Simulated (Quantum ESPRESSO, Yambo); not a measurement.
# CaS (Oldhamite): G0W0 with Yambo, start to end, part 2 of 3

Aim: the G0W0 gap of CaS (Oldhamite) on PBE, step by step.

Quantum ESPRESSO 7.5 and Yambo 5.3.0; PBE and many-body steps on it, plane waves. Known limits of the many-body steps: not at the basis limit; coarse k mesh.

So far. Step 2 (Ground state): The gap is indirect, with the least direct gap 0.81 eV higher. Step 3 (Bands along the symmetry lines): The gap is 2.353 eV, as in the run before at this level.

The database entry behind the starting cell differs from later determinations by our own check (0.1 to 0.3 % short, probably kX units), so it need not match the best structure at ambient conditions.

### 4. Empty states on the mesh, 4×4×4 mesh, 112 bands

Level of this step: DFT, PBE, plane waves, norm-conserving pseudopotentials (Quantum ESPRESSO).

The sums over transitions need many empty states on a uniform mesh; this step solves for them.

File pw.in:

```
&control
  calculation = 'nscf'
  prefix = 'x'
  outdir = 'o'
  pseudo_dir = 'pseudo'
/
&system
  ibrav = 0
  nat = 2
  ntyp = 2
  ecutwfc = 56.0
  nbnd = 112
  force_symmorphic = .true.
/
&electrons
  conv_thr = 1e-9
  electron_maxstep = 80
  diago_full_acc = .true.
  diago_thr_init = 5e-6
/
ATOMIC_SPECIES
  Ca 40.078 Ca.upf
  S 32.06 S.upf
CELL_PARAMETERS angstrom
  -0.0000000000 2.8430000000 2.8430000000
  2.8430000000 -0.0000000000 2.8430000000
  2.8430000000 2.8430000000 -0.0000000000
ATOMIC_POSITIONS crystal
  Ca 0.0000000000 0.0000000000 0.0000000000
  S 0.5000000000 0.5000000000 0.5000000000
K_POINTS automatic
  4 4 4 0 0 0
```

Launch:

```
$ OMP_NUM_THREADS=1 mpirun -n 4 pw.x -nk 4 -in pw.in > pw.out
```

The log of the run:

```text
[banner, memory and clock lines left out]
Program PWSCF v.7.5 starts

     Atomic positions and unit cell read from directory:
     o/x.save/

     Message from routine setup:
     using ibrav=0 with symmetry is DISCOURAGED, use correct ibrav instead

     G-vector sticks info

     bravais-lattice index     =            0
     lattice parameter (alat)  =       7.5979  a.u.
     unit-cell volume          =     310.1396 (a.u.)^3
     number of atoms/cell      =            2
     number of atomic types    =            2
     number of electrons       =        16.00
     number of Kohn-Sham states=          112
     kinetic-energy cutoff     =      56.0000  Ry
     charge density cutoff     =     224.0000  Ry
     Exchange-correlation= PBE
                           (   1   4   3   4   0   0   0)

     celldm(1)=   7.597850  celldm(2)=   0.000000  celldm(3)=   0.000000
     celldm(4)=   0.000000  celldm(5)=   0.000000  celldm(6)=   0.000000

     crystal axes: (cart. coord. in units of alat)
               a(1) = (  -0.000000   0.707107   0.707107 )
               a(2) = (   0.707107  -0.000000   0.707107 )
               a(3) = (   0.707107   0.707107  -0.000000 )

     reciprocal axes: (cart. coord. in units 2 pi/alat)
               b(1) = ( -0.707107  0.707107  0.707107 )
               b(2) = (  0.707107 -0.707107  0.707107 )
               b(3) = (  0.707107  0.707107 -0.707107 )
     Pseudo is Norm-conserving + core correction, Zval = 10.0
     Generated using ONCVPSP code by D. R. Hamann
     Using radial grid of 1766 points,  6 beta functions with:
     Pseudo is Norm-conserving + core correction, Zval =  6.0
     Generated using ONCVPSP code by D. R. Hamann
     Using radial grid of 1146 points,  6 beta functions with:
     Ca               10.00    40.07800     Ca( 1.00)
     S                 6.00    32.06000     S ( 1.00)

     48 Sym. Ops., with inversion, found

   Cartesian axes

     site n.     atom                  positions (alat units)
         1        Ca     tau(   1) = (   0.0000000   0.0000000   0.0000000  )
         2        S      tau(   2) = (   0.7071068   0.7071068   0.7071068  )

     number of k points=     8
                       cart. coord. in units 2pi/alat
        k(    1) = (   0.0000000   0.0000000   0.0000000), wk =   0.0312500
        k(    2) = (   0.1767767   0.1767767  -0.1767767), wk =   0.2500000
        k(    3) = (  -0.3535534  -0.3535534   0.3535534), wk =   0.1250000
[...]
k(    7) = (  -0.7071068   0.0000000   0.0000000), wk =   0.0937500
        k(    8) = (  -0.7071068   0.3535534   0.0000000), wk =   0.1875000

     Dense  grid:    17477 G-vectors     FFT dimensions: (  40,  40,  40)

     The potential is recalculated from file :
     o/x.save/charge-density

     Starting wfcs are    9 randomized atomic wfcs +  103 random wfcs

     Band Structure Calculation

     End of band structure calculation

          k = 0.0000 0.0000 0.0000 (  2133 PWs)   bands (ev):

   -33.1249 -14.0989 -14.0989 -14.0989  -5.2457   6.0894   6.0894   6.0894
    10.2521  10.2521  10.2521  10.2720  10.8440  10.8440  16.9591  19.1356
    19.1356  19.1356  22.0462  22.0462  22.8303  22.8303  22.8303  30.1795
[...]
k = 0.1768 0.1768-0.1768 (  2190 PWs)   bands (ev):

[...]
k =-0.3536-0.3536 0.3536 (  2186 PWs)   bands (ev):

[...]
86.8095  88.4221  88.4221  88.7445  89.1164  93.6849  93.8713  93.8713
    93.9654  93.9654  94.1131  94.3312  94.4615  95.2295  95.2295  95.8371

          k = 0.3536 0.0000 0.0000 (  2181 PWs)   bands (ev):

     [... further k-points ...]

     highest occupied, lowest unoccupied level (ev):     6.0894    8.4427

     XML data file, pseudopotentials, collected wavefunctions
```

The job ended after 4.6 s (4 MPI ranks of Arm Neoverse V2, shared host; peak memory 0.27 GiB; 18 s of CPU time).

Numbers from this step:

* gap: 2.353 eV
* k of the valence top: 0, 0, 0
* k of the conduction bottom: 0, -0.5, -0.5
* least direct gap: 3.162 eV
* k points computed: 8
* lowest point of the top converged band, above the valence top: 85.8463 eV

On this mesh the gap is 2.353 eV.

### 5. Conversion and set-up

This step: Yambo 5.3.0; conversion and set-up on PBE, plane waves, norm-conserving pseudopotentials.

The states are converted to the many-body program's format and the q mesh is built.

Launch:

```
$ (cd o/x.save; p2y > p2y.log; mv SAVE ../..); yambo > setup.log
```

The log of the run:

```text
 Yambo, version 5.3.0

 [02] CORE Variables Setup
 =========================

  [02.01] Unit cells
  ==================

  Cell kind             :  FCC
  Atoms in the cell     :  Ca  S
  number of Ca atoms    :  1
  number of S  atoms    :  1

  List of atomic masses
  Mass of Ca    :  40.07800
  Mass of S     :  32.06000

  List of atomic coordinates    : [cc]
  Ca1       :  0.000000  0.000000  0.000000  order 1
  S1       :  5.372491  5.372491  5.372491  order 2

  Alat factors          :  5.372491  5.372491  5.372491 [a.u.]
  Direct lattice volume :  310.1396 [a.u.]
  Direct lattice vectors:  A[ 1 ]  A[ 2 ]  A[ 3 ]
   A[ 1 ]: -0.000000  1.000000  1.000000  [iru]
  -0.000000  5.372491  5.372491  [cc]
   A[ 2 ]:  1.000000 -0.000000  1.000000  [iru]
   5.372491 -0.000000  5.372491  [cc]
   A[ 3 ]:  1.000000  1.000000 -0.000000  [iru]
   5.372491  5.372491 -0.000000  [cc]

  Recip. lattice volume :  0.799802 [a.u.]
  Recip. lattice vectors:  B[ 1 ]  B[ 2 ]  B[ 3 ]
   B[ 1 ]: -0.500000  0.500000  0.500000  [iku]
  -0.584755  0.584755  0.584755  [cc]
   B[ 2 ]:  0.500000 -0.500000  0.500000  [iku]
   0.584755 -0.584755  0.584755  [cc]
   B[ 3 ]:  0.500000  0.500000 -0.500000  [iku]
   0.584755  0.584755 -0.584755  [cc]

  [02.02] Symmetries
  ==================

  Inversion symmetry    : yes
  Spatial inversion     : yes
  Inversion index       :  25
  K-space Time-reversal : no
  Magnetic symmetries   : no
  Group table correct   : yes
  Symmetries units      :  [cc]

   [S  1]:   1.0000      0.34961E-16  0.34961E-16  0.34961E-16   1.0000     -0.34961E-16 -0.34961E-16 -0.34961E-16   1.0000
   [S  2]:  -1.0000     -0.34961E-16  0.34961E-16 -0.34961E-16  -1.0000     -0.34961E-16  0.34961E-16  0.34961E-16   1.0000
   [S  3]:  -1.0000      0.34961E-16 -0.34961E-16 -0.34961E-16   1.0000      0.34961E-16  0.34961E-16 -0.34961E-16  -1.0000
[...]
[... 36 further rows ...]
   [S 47]:  0.34961E-16   1.0000     -0.34961E-16 -0.34961E-16  0.34961E-16  -1.0000       1.0000     -0.34961E-16  0.34961E-16
   [S 48]:  0.34961E-16  -1.0000      0.34961E-16 -0.34961E-16 -0.34961E-16   1.0000       1.0000      0.34961E-16 -0.34961E-16

  [02.03] Reciprocal space
  ========================

  nG shells         :  220
  nG charge         :  17477
  nG WFs            :  2721
  nC WFs            :  2209
  G-vecs. in first 22 shells:  [ Number ]
     1    9   15   27   51   59   65   89  113
    137   169   181   229   259   283   307   331   339
    387   411   459   531
  ...
  Shell energy in first 22 shells:  [ mHa ]
    0.00000      512.908      683.877      1367.75      1880.66      2051.63      2735.51      3248.42      3419.39
    4103.26      4616.17      5471.02      5983.93      6154.90      6838.77      7351.68      7522.65      8206.53
    8719.44      8890.41      9574.28      10087.2
  ...

  [02.04] K-grid lattice
  ======================

[...]
BZ  K-points                                      :   64

  K/Q-points units:
  rlu = crystal or reduced units; cc = cartesian coordinates; iku = interal k-units

  K [1]          [rlu]:  0.000000  0.000000  0.000000
         WF components:  2133
  K [2]          [rlu]: -0.43180E-17 -0.43180E-17  0.25000
         WF components:  2190
  K [3]          [rlu]:  0.86360E-17  0.86360E-17 -0.50000
         WF components:  2186
  K [4]          [rlu]: -0.84681E-17  0.25000      0.25000
         WF components:  2181
  K [5]          [rlu]:  0.28641E-16  0.25000     -0.50000
         WF components:  2200
  [... 2 further k-points ...]
  K [8]          [rlu]:  0.250000 -0.500000 -0.250000
         WF components:  2208

  [02.05] Energies & Occupations
  ==============================

  [X] === General ===
  [X] Electronic Temperature                        :  0.000000  0.000000 [eV K]
  [X] Bosonic    Temperature                        :  0.000000  0.000000 [eV K]
  [X] Finite Temperature mode                       : no
  [X] El. density                                   :  0.34814E+24 [cm-3]
  [X] Fermi Level                                   :  6.089354 [eV]

  [X] === Gaps and Widths ===
  [X] Conduction Band Min                           :  2.353334 [eV]
  [X] Valence Band Max                              :  0.000000 [eV]
  [X] Filled Bands                                  :   8
  [X] Empty Bands                                   :    9  112
  [X] Direct Gap                                    :  3.162367 [eV]
  [X] Direct Gap localized at k                     :   7
  [X] Indirect Gap                                  :  2.353334 [eV]
  [X] Indirect Gap between kpts                     :   1   7
  [X] Last valence band width                       :  1.553289 [eV]
  [X] 1st conduction band width                     :  2.871780 [eV]

  E @ K [1]:  [eV]
   -39.214      -20.188      -20.188      -20.188      -11.335     -0.19220E-08 -0.76083E-09   0.0000
    4.16274   4.16274   4.16274   4.18265   4.75465   4.75465  10.86970  13.04629
  occ @ K [1]
   2.000000  2.000000  2.000000  2.000000  2.000000  2.000000  2.000000  2.000000
[...]
E @ K [2]:  [eV]
[...]
occ @ K [2]
[...]
E @ K [3]:  [eV]
[...]
occ @ K [3]
[...]
E @ K [4]:  [eV]
[...]
occ @ K [4]
[...]
E @ K [5]:  [eV]
[...]
occ @ K [5]
[...]
[... 2 further k-points ...]
  E @ K [8]:  [eV]
[...]
occ @ K [8]
   2.000000  2.000000  2.000000  2.000000  2.000000  2.000000  2.000000  2.000000
   0.000000  0.000000  0.000000  0.000000  0.000000  0.000000  0.000000  0.000000

 [03] Transferred momenta grid and indexing
 ==========================================

 IBZ Q-points                                      :   8
 BZ  Q-points                                      :   64

 K/Q-points units:
 rlu = crystal or reduced units; cc = cartesian coordinates; iku = interal k-units

 Q [1]          [rlu]:  0.000000  0.000000  0.000000
 Q [2]          [rlu]: -0.43180E-17 -0.43180E-17  0.25000
 Q [3]          [rlu]:  0.86360E-17  0.86360E-17 -0.50000
[...]
Q [7]          [rlu]:  0.16936E-16 -0.50000     -0.50000
 Q [8]          [rlu]:  0.250000 -0.500000 -0.250000

  [03.01] X indexes
  =================

   [03.01.01] Sigma indexes
   ========================

 [06] Game Over & Game summary
```

(Part 2 of 3 ends here.)

[Paths, hosts, dates, memory and timing lines, banners, echoed tables and standing remarks are left out of the program output.]

[Logs are printed without paths, hosts, clocks, repeated set-up lines and the standing remarks that a program may print on its own settings, such as how far it seeks lower states.]

[Runs of the session that timed out or met a known fault of the program may be left out.]

[Hosts, paths, dates, database ids (printed as entryN), source tags and the programs' standing remarks are cut or masked in the printed files.]
